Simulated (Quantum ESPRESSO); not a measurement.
# InNi2SbO6: parallel and opposed starts, part 3 of 3

A self-consistent run ends on one state, which hangs on the start. Several orders of InNi2SbO6 are started in Quantum ESPRESSO and their energies compared.

Quantum ESPRESSO 7.5; LDA with U = 6 eV on Ni d (ortho-atomic projectors); plane waves with GBRV 1.5 LDA potentials, no spin-orbit coupling.

So far. Step 4 (Energies of the orders): An order is kept where moments of 0.15 μB or more survive with the typed signs; meshes match where a doubled cell samples the same k points as the first cell.

### 6. Projections on atomic orbitals

Level of this step: LDA with U = 6 eV on Ni d (ortho-atomic projectors); plane waves with GBRV 1.5 LDA potentials, no spin-orbit coupling, projections on orthogonalised atomic orbitals (Quantum ESPRESSO).

projwfc.x projects the saved states on orthogonalised atomic orbitals of the pseudopotential files.

Log:

```text
[banner, memory and clock lines left out]
Program PROJWFC v.7.5 starts

     [... lines left out ...]
     IMPORTANT: XC functional enforced from input :
     Exchange-correlation= PZ
                           (   1   1   0   0   0   0   0)
     Any further DFT definition will be discarded
     Please, verify this is what you really want

     G-vector sticks info

     Check: negative core charge=   -0.000007

     Gaussian broadening (read from input): ngauss,degauss=   0    0.010000

     Calling projwave ....

  Problem Sizes
  natomwfc =           68
  nbnd     =           68
  nkstot   =           80
  npwx     =         3327
  nkb      =          150

     Atomic states used for projection
     (read from pseudopotential files):

     state #   1: atom   1 (In ), wfc  1 (l=2 m= 1)
     state #   2: atom   1 (In ), wfc  1 (l=2 m= 2)
     state #   3: atom   1 (In ), wfc  1 (l=2 m= 3)
     state #   4: atom   1 (In ), wfc  1 (l=2 m= 4)
     state #   5: atom   1 (In ), wfc  1 (l=2 m= 5)
     state #   6: atom   1 (In ), wfc  2 (l=0 m= 1)
     state #   7: atom   1 (In ), wfc  3 (l=1 m= 1)
     state #   8: atom   1 (In ), wfc  3 (l=1 m= 2)
     state #   9: atom   1 (In ), wfc  3 (l=1 m= 3)
     state #  10: atom   2 (Ni1), wfc  1 (l=0 m= 1)
     state #  11: atom   2 (Ni1), wfc  2 (l=1 m= 1)
     state #  12: atom   2 (Ni1), wfc  2 (l=1 m= 2)
     state #  13: atom   2 (Ni1), wfc  2 (l=1 m= 3)
     state #  14: atom   2 (Ni1), wfc  3 (l=2 m= 1)
     state #  15: atom   2 (Ni1), wfc  3 (l=2 m= 2)
     state #  16: atom   2 (Ni1), wfc  3 (l=2 m= 3)
     state #  17: atom   2 (Ni1), wfc  3 (l=2 m= 4)
     state #  18: atom   2 (Ni1), wfc  3 (l=2 m= 5)
     state #  19: atom   2 (Ni1), wfc  4 (l=0 m= 1)
     state #  20: atom   2 (Ni1), wfc  5 (l=1 m= 1)
     state #  21: atom   2 (Ni1), wfc  5 (l=1 m= 2)
     state #  22: atom   2 (Ni1), wfc  5 (l=1 m= 3)
     state #  23: atom   3 (Ni2), wfc  1 (l=0 m= 1)
     state #  24: atom   3 (Ni2), wfc  2 (l=1 m= 1)
     state #  25: atom   3 (Ni2), wfc  2 (l=1 m= 2)
     state #  26: atom   3 (Ni2), wfc  2 (l=1 m= 3)
     state #  27: atom   3 (Ni2), wfc  3 (l=2 m= 1)
     state #  28: atom   3 (Ni2), wfc  3 (l=2 m= 2)
     state #  29: atom   3 (Ni2), wfc  3 (l=2 m= 3)
     state #  30: atom   3 (Ni2), wfc  3 (l=2 m= 4)
     state #  31: atom   3 (Ni2), wfc  3 (l=2 m= 5)
     state #  32: atom   3 (Ni2), wfc  4 (l=0 m= 1)
     state #  33: atom   3 (Ni2), wfc  5 (l=1 m= 1)
     state #  34: atom   3 (Ni2), wfc  5 (l=1 m= 2)
     state #  35: atom   3 (Ni2), wfc  5 (l=1 m= 3)
     state #  36: atom   4 (Sb ), wfc  1 (l=2 m= 1)
     state #  37: atom   4 (Sb ), wfc  1 (l=2 m= 2)
     state #  38: atom   4 (Sb ), wfc  1 (l=2 m= 3)
     state #  39: atom   4 (Sb ), wfc  1 (l=2 m= 4)
     state #  40: atom   4 (Sb ), wfc  1 (l=2 m= 5)
     state #  41: atom   4 (Sb ), wfc  2 (l=0 m= 1)
     state #  42: atom   4 (Sb ), wfc  3 (l=1 m= 1)
     state #  43: atom   4 (Sb ), wfc  3 (l=1 m= 2)
     state #  44: atom   4 (Sb ), wfc  3 (l=1 m= 3)
     state #  45: atom   5 (O  ), wfc  1 (l=0 m= 1)
     state #  46: atom   5 (O  ), wfc  2 (l=1 m= 1)
     state #  47: atom   5 (O  ), wfc  2 (l=1 m= 2)
     state #  48: atom   5 (O  ), wfc  2 (l=1 m= 3)
     state #  49: atom   6 (O  ), wfc  1 (l=0 m= 1)
     state #  50: atom   6 (O  ), wfc  2 (l=1 m= 1)
     state #  51: atom   6 (O  ), wfc  2 (l=1 m= 2)
     state #  52: atom   6 (O  ), wfc  2 (l=1 m= 3)
     state #  53: atom   7 (O  ), wfc  1 (l=0 m= 1)
     state #  54: atom   7 (O  ), wfc  2 (l=1 m= 1)
     state #  55: atom   7 (O  ), wfc  2 (l=1 m= 2)
     state #  56: atom   7 (O  ), wfc  2 (l=1 m= 3)
     state #  57: atom   8 (O  ), wfc  1 (l=0 m= 1)
     state #  58: atom   8 (O  ), wfc  2 (l=1 m= 1)
     state #  59: atom   8 (O  ), wfc  2 (l=1 m= 2)
     state #  60: atom   8 (O  ), wfc  2 (l=1 m= 3)
     state #  61: atom   9 (O  ), wfc  1 (l=0 m= 1)
     state #  62: atom   9 (O  ), wfc  2 (l=1 m= 1)
     state #  63: atom   9 (O  ), wfc  2 (l=1 m= 2)
[...]
polarization =  -1.7085, s = -0.0049, p =  0.0001, d = -1.7037,
     Atom #   4: total charge =  12.8696, s =  1.0899, p =  1.7828, d =  9.9969,
                 spin up      =   6.4345, s =  0.5442,
                 spin up      =   6.4345, p =  0.8919, pz=  0.2998, px=  0.2961, py=  0.2961,
                 spin up      =   6.4345, d =  4.9984, dz2=  0.9997, dxz=  0.9997, dyz=  0.9997, dx2-y2=  0.9997, dxy=  0.9997,
                 spin down    =   6.4351, s =  0.5457,
                 spin down    =   6.4351, p =  0.8909, pz=  0.2955, px=  0.2977, py=  0.2977,
                 spin down    =   6.4351, d =  4.9984, dz2=  0.9997, dxz=  0.9997, dyz=  0.9997, dx2-y2=  0.9997, dxy=  0.9997,
                 polarization =  -0.0006, s = -0.0016, p =  0.0010, d = -0.0000,
     Atom #   5: total charge =   6.5987, s =  1.7250, p =  4.8736, d =  0.0000,
                 spin up      =   3.3027, s =  0.8623,
                 spin up      =   3.3027, p =  2.4404, pz=  0.8449, px=  0.8144, py=  0.7812,
                 spin up      =   3.3027, d =  0.0000, dz2=  0.0000, dxz=  0.0000, dyz=  0.0000, dx2-y2=  0.0000, dxy=  0.0000,
                 spin down    =   3.2959, s =  0.8628,
                 spin down    =   3.2959, p =  2.4332, pz=  0.8273, px=  0.8370, py=  0.7688,
                 spin down    =   3.2959, d =  0.0000, dz2=  0.0000, dxz=  0.0000, dyz=  0.0000, dx2-y2=  0.0000, dxy=  0.0000,
                 polarization =   0.0068, s = -0.0005, p =  0.0072, d =  0.0000,
     Atom #   6: total charge =   6.5987, s =  1.7250, p =  4.8736, d =  0.0000,
                 spin up      =   3.3027, s =  0.8623,
                 spin up      =   3.3027, p =  2.4404, pz=  0.8449, px=  0.7762, py=  0.8194,
                 spin up      =   3.3027, d =  0.0000, dz2=  0.0000, dxz=  0.0000, dyz=  0.0000, dx2-y2=  0.0000, dxy=  0.0000,
                 spin down    =   3.2959, s =  0.8628,
                 spin down    =   3.2959, p =  2.4332, pz=  0.8273, px=  0.7726, py=  0.8333,
                 spin down    =   3.2959, d =  0.0000, dz2=  0.0000, dxz=  0.0000, dyz=  0.0000, dx2-y2=  0.0000, dxy=  0.0000,
                 polarization =   0.0068, s = -0.0005, p =  0.0072, d =  0.0000,
     Atom #   7: total charge =   6.5987, s =  1.7250, p =  4.8736, d =  0.0000,
                 spin up      =   3.3027, s =  0.8623,
                 spin up      =   3.3027, p =  2.4404, pz=  0.8449, px=  0.8028, py=  0.7928,
                 spin up      =   3.3027, d =  0.0000, dz2=  0.0000, dxz=  0.0000, dyz=  0.0000, dx2-y2=  0.0000, dxy=  0.0000,
                 spin down    =   3.2959, s =  0.8628,
                 spin down    =   3.2959, p =  2.4332, pz=  0.8273, px=  0.7992, py=  0.8067,
                 spin down    =   3.2959, d =  0.0000, dz2=  0.0000, dxz=  0.0000, dyz=  0.0000, dx2-y2=  0.0000, dxy=  0.0000,
                 polarization =   0.0068, s = -0.0005, p =  0.0072, d =  0.0000,
     Atom #   8: total charge =   6.5827, s =  1.7152, p =  4.8675, d =  0.0000,
                 spin up      =   3.2894, s =  0.8582,
                 spin up      =   3.2894, p =  2.4312, pz=  0.7945, px=  0.7933, py=  0.8434,
                 spin up      =   3.2894, d =  0.0000, dz2=  0.0000, dxz=  0.0000, dyz=  0.0000, dx2-y2=  0.0000, dxy=  0.0000,
                 spin down    =   3.2933, s =  0.8570,
                 spin down    =   3.2933, p =  2.4363, pz=  0.8165, px=  0.7935, py=  0.8263,
                 spin down    =   3.2933, d =  0.0000, dz2=  0.0000, dxz=  0.0000, dyz=  0.0000, dx2-y2=  0.0000, dxy=  0.0000,
                 polarization =  -0.0039, s =  0.0013, p = -0.0051, d =  0.0000,
     Atom #   9: total charge =   6.5827, s =  1.7152, p =  4.8675, d =  0.0000,
                 spin up      =   3.2894, s =  0.8582,
                 spin up      =   3.2894, p =  2.4312, pz=  0.7945, px=  0.8275, py=  0.8092,
                 spin up      =   3.2894, d =  0.0000, dz2=  0.0000, dxz=  0.0000, dyz=  0.0000, dx2-y2=  0.0000, dxy=  0.0000,
                 spin down    =   3.2933, s =  0.8570,
                 spin down    =   3.2933, p =  2.4363, pz=  0.8165, px=  0.8267, py=  0.7931,
                 spin down    =   3.2933, d =  0.0000, dz2=  0.0000, dxz=  0.0000, dyz=  0.0000, dx2-y2=  0.0000, dxy=  0.0000,
                 polarization =  -0.0039, s =  0.0013, p = -0.0051, d =  0.0000,
     Atom #  10: total charge =   6.5827, s =  1.7152, p =  4.8675, d =  0.0000,
                 spin up      =   3.2894, s =  0.8582,
                 spin up      =   3.2894, p =  2.4312, pz=  0.7945, px=  0.8343, py=  0.8025,
                 spin up      =   3.2894, d =  0.0000, dz2=  0.0000, dxz=  0.0000, dyz=  0.0000, dx2-y2=  0.0000, dxy=  0.0000,
                 spin down    =   3.2933, s =  0.8570,
                 spin down    =   3.2933, p =
```

It took 4 s on 4 MPI ranks of Arm Neoverse V2, shared host; peak memory 0.35 GiB; 17 s of CPU time.

```tsv
atom	moment in the sphere (μB)	Löwdin moment (μB)	Löwdin charge (e)
In1	0.001	0.003	11.841
Ni2	1.662	1.698	17.738
Ni3	-1.671	-1.708	17.704
Sb4	-0.001	-0.001	12.870
O5	0.006	0.007	6.599
O6	0.006	0.007	6.599
O7	0.006	0.007	6.599
O8	-0.004	-0.004	6.583
O9	-0.004	-0.004	6.583
O10	-0.004	-0.004	6.583
```

### 7. Occupations of the corrected shells in the lowest state

Occupations of the Hubbard shells:

```tsv
block	type	shell	spin	electrons	occupation numbers
2	Ni1	3d	up	4.972	0.993 0.994 0.994 0.995 0.995
2	Ni1	3d	down	3.277	0.155 0.155 0.988 0.990 0.990
3	Ni2	3d	up	3.269	0.150 0.150 0.989 0.990 0.990
3	Ni2	3d	down	4.973	0.994 0.994 0.994 0.996 0.996
```

### 8. What came out

| Property | Result |
| --- | --- |
| lowest state found | antiferromagnetic (from antiferro +-) |
| largest site moment | 1.67 μB |
| next state with moments | ferromagnetic, 25.1 meV a seeded atom higher |

In words: The largest moment reads 1.67 μB in the sphere and 1.71 μB by Löwdin projection; a site moment hangs on how space is shared out. Only these 2 starts were compared; other wavevectors, canted and longer-period orders were not. A computed site moment is spin alone and hangs on the region that is counted: the program's spheres do not touch and miss the tail of the moment. Measured moments hold any orbital part as well, and belong to the order of the sample, which need not be the order of this run.

Computed beside measured:

| quantity | measured | in the sphere | projected shell |
| --- | --- | --- | --- |
| moment (Ni) (μB) | 1.89 | 1.67 (-11.6 %) | 1.70 (-9.9 %) |

Measured values from arxiv:1304.0474 (2013).

How well it matches: For the moment, of the levels listed nearest comes projected shell (-9.9 %) and farthest in the sphere (-11.6 %). No cell relaxation is part of this session.

[Logs and program files are shortened in this print: banners, set-up blocks, solver, clock and traceback lines can be left out without a mark of their own.]

[Logs are printed without paths, hosts, clocks, repeated set-up lines and the standing remarks that a program may print on its own settings, such as how far it seeks lower states.]

[Hosts, paths, dates, database ids (printed as entryN), source tags and the programs' standing remarks are cut or masked in the printed files.]

[Where a cell is said to come from a database of computed structures, the database is the Materials Project.]
